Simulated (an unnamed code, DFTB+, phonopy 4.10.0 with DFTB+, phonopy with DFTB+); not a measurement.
# CdF2 (Fm-3m): a ladder of cost for phonons, part 2 of 2

Aim: how near do cheap force models come to DFT for the phonons of CdF2 (Fm-3m)?

unnamed code; DFT LDA, scalar-relativistic, plane waves, PAW (first level; the others are named where they enter).

So far, highest frequency (cm⁻¹): step 5 (reference phonons by linear response, LDA) 406; step 7 (force constants by phonopy, DFTB+ GFN1-xTB) 285.

### Step 10. Displaced cells, DFTB+ GFN1-xTB (own cell)

Input file forces.py:

```python
import os
import numpy as np
from ase.io import read, write
from ase.units import Rydberg
from ase.calculators.dftb import Dftb
from glob import glob

def calculator(label):
    return Dftb(label=label, directory=label, kpts={'size': (3, 3, 3), 'gamma': True}, Hamiltonian_='xTB', Hamiltonian_Method='GFN1-xTB', Hamiltonian_SCCTolerance=1e-8, Hamiltonian_MaxSCCIterations=200, Hamiltonian_Filling='Fermi { Temperature [K] = 300 }', Hamiltonian_Mixer='Broyden { MixingParameter = 0.1 }')

forces = []
for name in sorted(glob('POSCAR-*')):
    atoms = read(name, format='vasp')
    atoms.calc = calculator(name.replace('POSCAR', 'disp'))
    forces.append(atoms.get_forces())
    print(name, 'energy', round(atoms.get_potential_energy(), 6), 'eV  largest force', round(float(abs(forces[-1]).max()), 5), 'eV/A', flush=True)
np.save('forces.npy', np.array(forces))
```

Input file POSCAR:

```
Cd F 
 1.0000000000000000
    -2.6992745999999999    0.0000000000000000    2.6992746000000003
     0.0000000000000000    2.6992745999999994    2.6992746000000003
    -2.6992745999999999    2.6992745999999994    0.0000000000000000
 Cd  F  
   1   2
Direct
  0.0000000000000000  0.0000000000000000  0.0000000000000000
  0.7499999999999999  0.7499999999999999  0.7500000000000002
  0.2500000000000000  0.2500000000000000  0.2500000000000000
```

Input file displace.py:

```python
import phonopy
from phonopy.interface.calculator import read_crystal_structure, write_supercells_with_displacements
cell, info = read_crystal_structure('POSCAR', interface_mode='vasp')
ph = phonopy.Phonopy(cell, supercell_matrix=[3, 3, 3], primitive_matrix='P')
ph.generate_displacements(distance=0.01)
write_supercells_with_displacements('vasp', ph.supercell, ph.supercells_with_displacements)
ph.save('phonopy_disp.yaml')
print(len(ph.supercells_with_displacements), 'displaced supercells of', len(ph.supercell), 'atoms')
```

Run with:

```bash
$ python displace.py
$ OMP_NUM_THREADS=2 python forces.py
```

The largest force components lie between 0.012 and 0.013 eV/Å.

### Step 11. From forces to phonons, DFTB+ GFN1-xTB (own cell)

Input file phonons.py:

```python
import numpy as np
import phonopy

ph = phonopy.load('phonopy_disp.yaml', produce_fc=False, is_nac=False)
f = np.load('forces.npy')
ph.forces = f - f.mean(axis=1, keepdims=True)
ph.produce_force_constants()
ph.symmetrize_force_constants()
ph.run_mesh([3, 3, 3], is_gamma_center=True)
m = ph.get_mesh_dict()
for q, w, x in zip(m['qpoints'], m['weights'], m['frequencies']):
    print('q', np.round(q, 4), 'weight', w, 'THz', np.round(x, 3))
ph.run_mesh([15, 15, 15], is_gamma_center=True)
ph.run_thermal_properties(temperatures=[100, 300], cutoff_frequency=0.05)
for t, F, S, C in zip(*ph.thermal_properties.thermal_properties):
    print(f'T {t:.0f} K  F {F:.3f} kJ/mol  S {S:.3f} J/K/mol  Cv {C:.3f} J/K/mol')
```

Run with:

```bash
$ python phonons.py
```

Numbers from this step:

```yaml
share_of_modes_beyond_3i_cm_minus1_on_the_dense_interpolated_mesh: 0.1062
lowest_frequency_on_the_path: -108.5 cm⁻¹
highest_optical_zone_centre_mode_no_lo_to_term: 215.0 cm⁻¹
lowest_optical_zone_centre_mode: 38.1 cm⁻¹
lowest_mode_on_the_q_mesh_acoustic_ones_at_the_zone_centre_apart: -85.39 cm⁻¹
```

No LO-TO term; unit eigenvectors of the mass-weighted matrix. The modes at Γ (shares of kinetic energy by element, %):

```
mode  frequency (cm⁻¹)  symmetry  Cd %  F %
   1               0.0       T1u    75   25
   2               0.0       T1u    75   25
   3               0.0       T1u    75   25
   4              38.1       T1u    25   75
   5              38.1       T1u    25   75
   6              38.1       T1u    25   75
   7             215.0       T2g     0  100
   8             215.0       T2g     0  100
   9             215.0       T2g     0  100
```

Displacements in mode 6 (38.1 cm⁻¹), the largest set to 1:
```
Cd1  0.00  0.03 -0.34
F2  -0.01 -0.07  1.00
F3  -0.01 -0.07  1.00
```

Displacements in mode 8 (215.0 cm⁻¹), the largest set to 1:
```
Cd1  0.00  0.00  0.00
F2  -0.64 -0.66  1.00
F3   0.64  0.66 -1.00
```

Frequencies (cm⁻¹) at each irreducible wavevector; negative means imaginary. Frequencies by wavevector:

```
   q (fractions)  star  mode 1  mode 2  mode 3  mode 4  mode 5  mode 6  mode 7  mode 8  mode 9
           0 0 0     1       0       0       0    38.1    38.1    38.1     215     215     215
      0.3333 0 0     8    34.3    34.3   67.21   113.4   113.4   187.9   187.9   192.4   212.3
 0.3333 0.3333 0     6  -55.21  -55.21   38.36   38.36   68.59   90.31   224.8   224.8   250.2
-0.3333 0.3333 0    12  -85.39   41.43    67.1   67.33   92.74   110.2   199.2   218.7   242.9
```

Phonopy, no LO-TO term. The phonon branches at the labelled points (cm⁻¹):

```
    point  branch 1  branch 2  branch 3  branch 4  branch 5  branch 6  branch 7  branch 8  branch 9
        Γ         0         0         0        38        38        38       215       215       215
  halfway       -26       -26        45        45        73       140       220       221       221
        X      -108       -84       -84        33        33       107       228       228       266
  halfway      -106       -68       -65        35        41       103       224       225       262
        U       -96        39        48        50        57        97       212       220       251
jump to K       -96        39        48        50        57        97       212       220       251
  halfway       -24        41        55        62       130       179       180       200       222
        Γ         0         0         0        38        38        38       215       215       215
  halfway        32        32        49        92        92       177       200       200       205
        L        32        32        87       151       151       156       156       202       217
  halfway        34        45        47        66        91       164       168       226       231
        W       -92       -92        42        70        70       162       162       241       242
  halfway      -104       -85        38        45        51       101       212       230       258
        X      -108       -84       -84        33        33       107       228       228       266
```

Phonopy on the run's constants, 19x19x19 mesh, Gaussian sigma 2.9 cm-1. Phonon density of states against wavenumber; read off at these points; values in 1/cm⁻¹/cell:

```
wavenumber (cm⁻¹)       Cd        F
           -110.0        0   8.0e-4
           -100.0        0  0.00548
            -90.0   1.0e-5  0.00831
            -80.0   4.1e-5   0.0152
            -70.0   1.0e-4   0.0145
            -60.0   1.7e-4   0.0102
            -50.0   3.3e-4   0.0115
            -40.0   4.8e-4  0.00758
            -30.0   8.2e-4  0.00713
            -20.0  0.00103  0.00298
            -10.0  0.00158  0.00577
              0.0   9.5e-4   9.7e-4
             10.0  0.00431  0.00322
             20.0  0.00742  0.00635
             30.0   0.0258  0.00572
             38.5    0.104  0.00502
             40.0    0.103  0.00552
             50.0   0.0459   0.0149
             60.0   0.0285   0.0159
             70.0   0.0202   0.0113
             76.4   0.0329   0.0139
             80.0   0.0286   0.0138
             90.0  0.00857   0.0115
            100.0   0.0157   0.0127
            110.0  0.00343   0.0168
            120.0  0.00153   0.0163
            130.0   7.8e-4   0.0134
            140.0   7.0e-4   0.0194
            150.0   5.6e-4   0.0189
            160.0   4.0e-4   0.0183
            170.0   3.3e-4   0.0216
            180.0   2.5e-4   0.0214
            190.0   3.2e-4   0.0217
            200.0   6.4e-4   0.0281
            210.0   8.0e-4   0.0413
            220.0   9.9e-4   0.0751
            230.0   5.6e-4   0.0505
            240.0   3.4e-4   0.0246
            250.0   2.0e-4   0.0153
            260.0   6.8e-5  0.00805
            270.0        0   3.3e-4
            280.0        0        0
```

The thermal lines of the log leave the imaginary modes out and are not taken as results.

The highest mode goes from 406 cm⁻¹ in the first level to 266 cm⁻¹, in a cell 5.8 % larger. An imaginary mode of 85i cm⁻¹ appears.

### Step 12. The two compared: unnamed-code LDA and DFTB+ GFN1-xTB (own cell)

Modes are paired by rank here, not by symmetry.

Numbers from this step:

| Quantity | Value |
| --- | --- |
| root-mean-square difference | 133.4 cm⁻¹ |
| largest difference | 198.8 cm⁻¹ |

The 12 of 33 modes that differ most. Frequencies side by side:

```
q (reciprocal lattice)  mode  unnamed LDA (cm⁻¹)  DFTB+ GFN1-xTB (own cell) (cm⁻¹)
                 0 0 0     4              236.9                              38.1
                 0 0 0     5              236.9                              38.1
                 0 0 0     6              236.9                              38.1
            0 0 0.3333     4                256                             113.4
            0 0 0.3333     5                256                             113.4
            0 0 0.3333     9                371                             212.3
       0 0.3333 0.3333     3              177.9                             38.36
       0 0.3333 0.3333     4              185.1                             38.36
       0 0.3333 0.3333     9              406.4                             250.2
      0 0.3333 -0.3333     1              102.3                            -85.39
      0 0.3333 -0.3333     7              338.4                             199.2
      0 0.3333 -0.3333     9              399.8                             242.9
```

Differences on the mesh leave out the acoustic modes at Γ and count each listed wavevector once.

The largest difference on the solved modes is 198.8 cm⁻¹, 49 % of the first level's highest frequency, between 237 and 38 cm⁻¹ as paired by rank.

### Step 13. Forces on displaced supercells, DFTB+ GFN2-xTB

Extended tight binding keeps a minimal basis and fitted matrix elements, to save cost against DFT; its parameters were fitted to molecules.

This step: GFN2-xTB tight binding, periodic (DFTB+ 25.1).

forces.py, as its differences from that of step 10:

```diff
@@ -8,3 +8,3 @@
 def calculator(label):
-    return Dftb(label=label, directory=label, kpts={'size': (3, 3, 3), 'gamma': True}, Hamiltonian_='xTB', Hamiltonian_Method='GFN1-xTB', Hamiltonian_SCCTolerance=1e-8, Hamiltonian_MaxSCCIterations=200, Hamiltonian_Filling='Fermi { Temperature [K] = 300 }', Hamiltonian_Mixer='Broyden { MixingParameter = 0.1 }')
+    return Dftb(label=label, directory=label, kpts={'size': (3, 3, 3), 'gamma': True}, Hamiltonian_='xTB', Hamiltonian_Method='GFN2-xTB', Hamiltonian_SCCTolerance=1e-8, Hamiltonian_MaxSCCIterations=200, Hamiltonian_Filling='Fermi { Temperature [K] = 300 }', Hamiltonian_Mixer='Broyden { MixingParameter = 0.1 }')
```

Input file POSCAR:

```
Cd F 
 1.0000000000000000
    -2.6487106214279037   -0.0000000000000000    2.6487106214279037
    -0.0000000000000000    2.6487106214279037    2.6487106214279037
    -2.6487106214279037    2.6487106214279037   -0.0000000000000000
 Cd  F  
   1   2
Direct
 -0.0000000000000000  0.0000000000000000  0.0000000000000000
  0.7499999999999999  0.7499999999999999  0.7499999999999999
  0.2500000000000000  0.2500000000000000  0.2500000000000000
```

displace.py is that of step 10.

Run with:

```bash
$ python displace.py
$ OMP_NUM_THREADS=2 python forces.py
```

The largest force components lie between 0.024 and 0.027 eV/Å.

### Step 14. Force constants by phonopy, DFTB+ GFN2-xTB

phonons.py is that of step 11.

Run with:

```bash
$ python phonons.py
```

Numbers from this step:

| Property | Result |
| --- | --- |
| share of modes beyond 3i cm⁻¹ on the dense interpolated mesh | 0 |
| mean frequency | 168.5 cm⁻¹ |
| Debye temperature (second moment) | 351 K |
| logarithmic mean frequency | 144.1 cm⁻¹ |
| lowest frequency on the path | 0 cm⁻¹ |
| highest optical zone-centre mode (no LO-TO term) | 274.6 cm⁻¹ |
| lowest optical zone-centre mode | 141.9 cm⁻¹ |
| lowest mode on the q mesh (acoustic ones at the zone centre apart) | 48.14 cm⁻¹ |
| zero-point energy per atom | 31.35 meV |
| heat capacity at 300 K | 23.35 J/(mol atoms K) |
| vibrational entropy at 300 K | 35.00 J/(mol atoms K) |

No LO-TO term; unit eigenvectors of the mass-weighted matrix. Modes at Γ, with each element's share of the kinetic energy:

```
mode  frequency (cm⁻¹)  symmetry  Cd %  F %
   1               0.0       T1u    75   25
   2               0.0       T1u    75   25
   3               0.0       T1u    75   25
   4             141.9       T1u    25   75
   5             141.9       T1u    25   75
   6             141.9       T1u    25   75
   7             274.6       T2g     0  100
   8             274.6       T2g     0  100
   9             274.6       T2g     0  100
```

Displacements in mode 4 (141.9 cm⁻¹), the largest set to 1:
```
Cd1 -0.34 -0.10  0.06
F2   1.00  0.29 -0.16
F3   1.00  0.29 -0.16
```

Displacements in mode 7 (274.6 cm⁻¹), the largest set to 1:
```
Cd1  0.00  0.00  0.00
F2  -1.00 -0.36 -0.09
F3   1.00  0.36  0.09
```

Frequencies (cm⁻¹) at each irreducible wavevector; negative means imaginary. Frequencies by wavevector:

```
   q (fractions)  star  mode 1  mode 2  mode 3  mode 4  mode 5  mode 6  mode 7  mode 8  mode 9
           0 0 0     1       0       0       0   141.9   141.9   141.9   274.6   274.6   274.6
      0.3333 0 0     8   59.19   59.19   101.3   185.2   185.2   227.4   246.9   246.9   258.8
 0.3333 0.3333 0     6   48.14   48.14   114.8   119.3   119.3   146.4   286.4   286.4   289.9
-0.3333 0.3333 0    12   71.77   75.32   101.6   108.2   160.2   174.8   262.3   272.3   299.4
```

The highest mode goes from 406 cm⁻¹ in the first level to 310 cm⁻¹ in the same cell, which was relaxed with LDA and not with GFN2-xTB.

### Step 15. Side by side: unnamed-code LDA and DFTB+ GFN2-xTB

Worked out from the results:

```
root-mean-square difference : 68.22 cm⁻¹
largest difference          : 116.5 cm⁻¹
```

The 12 of 33 modes that differ most. Frequencies side by side:

```
q (reciprocal lattice)  mode  unnamed LDA (cm⁻¹)  DFTB+ GFN2-xTB (cm⁻¹)
                 0 0 0     4              236.9                  141.9
                 0 0 0     5              236.9                  141.9
                 0 0 0     6              236.9                  141.9
            0 0 0.3333     4                256                  185.2
            0 0 0.3333     5                256                  185.2
            0 0 0.3333     6              306.3                  227.4
            0 0 0.3333     9                371                  258.8
       0 0.3333 0.3333     9              406.4                  289.9
      0 0.3333 -0.3333     6              244.5                  174.8
      0 0.3333 -0.3333     7              338.4                  262.3
      0 0.3333 -0.3333     8              349.8                  272.3
      0 0.3333 -0.3333     9              399.8                  299.4
```

Differences on the mesh leave out the acoustic modes at Γ and count each listed wavevector once.

The largest difference on the solved modes is 116.5 cm⁻¹, 29 % of the first level's highest frequency, between 406 and 290 cm⁻¹ as paired by rank.

### Step 16. The ladder

Results are set side by side.

The reference's highest value is that of its solved modes. Ladder, by row:

```
                    level  volume (Å³/atom)  highest (cm⁻¹)  mean of the real modes (cm⁻¹)  deepest imaginary point, path included (cm⁻¹; 0: none)  zero-point energy (eV/cell)  CPU time (s)
              unnamed LDA             12.39           406.4                          231.5                                                       0                       0.1291          97.1
           DFTB+ GFN1-xTB             12.39           284.8                          139.5                                                  -108.9                            –             –
DFTB+ GFN1-xTB (own cell)             13.11           265.7                          127.9                                                  -108.5                            –             –
           DFTB+ GFN2-xTB             12.39           309.6                          168.5                                                       0                      0.09404             –
```

The highest mode spans 265.7 to 406.4 cm⁻¹ over the rows.

### Step 17. Outcome

```
space group after relaxation                                                     : Fm-3m
volume per atom                                                                  : 12.4 Å³
gap on the k-mesh                                                                : 2.99 eV
highest optical zone-centre mode (no LO-TO term) (first level)                   : 318.8 cm⁻¹
lowest mode on the q mesh (acoustic ones at the zone centre apart) (first level) : 77.4 cm⁻¹
zero-point energy per atom (first level)                                         : 43.0 meV
heat capacity at 300 K (first level)                                             : 22.2 J/(mol atoms K)
highest frequency, unnamed-code LDA                                                    : 406.4 cm⁻¹
highest frequency, DFTB+ GFN1-xTB                                                : 284.8 cm⁻¹
highest frequency, DFTB+ GFN1-xTB (own cell)                                     : 265.7 cm⁻¹
highest frequency, DFTB+ GFN2-xTB                                                : 309.6 cm⁻¹
```

What this shows: In the first level's cell, DFTB+ GFN2-xTB misses unnamed-code LDA by 17 %, and DFTB+ GFN1-xTB, the farthest, misses it by 29 % of its highest frequency (root mean square). Each in its own relaxed cell, DFTB+ GFN1-xTB misses unnamed-code LDA by 33 % of its highest frequency (root mean square). With unnamed-code LDA, CdF2 is stable on the wavevectors solved, and its spectrum reaches 406 cm⁻¹. Imaginary modes count as negative numbers here; near zero a small change of the force constants moves a frequency far, so these shares overstate differences in soft modes and another measure could rank the levels otherwise. Where modes are paired by rank, a crossing of modes can hide larger changes than these shares show. On stability, DFTB+ GFN1-xTB and DFTB+ GFN1-xTB (own cell) disagree with the reference. No LO-TO term was added to the displaced-cell results, so polar modes near Γ lack their splitting. Fitted and semiempirical models are trusted only near the systems that they were fitted to. These are harmonic frequencies at zero temperature: anharmonic shifts and linewidths and thermal expansion are left out.

[Host names and launcher messages were left out of these logs when they were recorded.]

[Logs are printed without paths, hosts, clocks, repeated set-up lines and the standing remarks that a program may print on its own settings, such as how far it seeks lower states.]

[Hosts, paths, dates, database ids (printed as entryN), source tags and the programs' standing remarks are cut or masked in the printed files.]
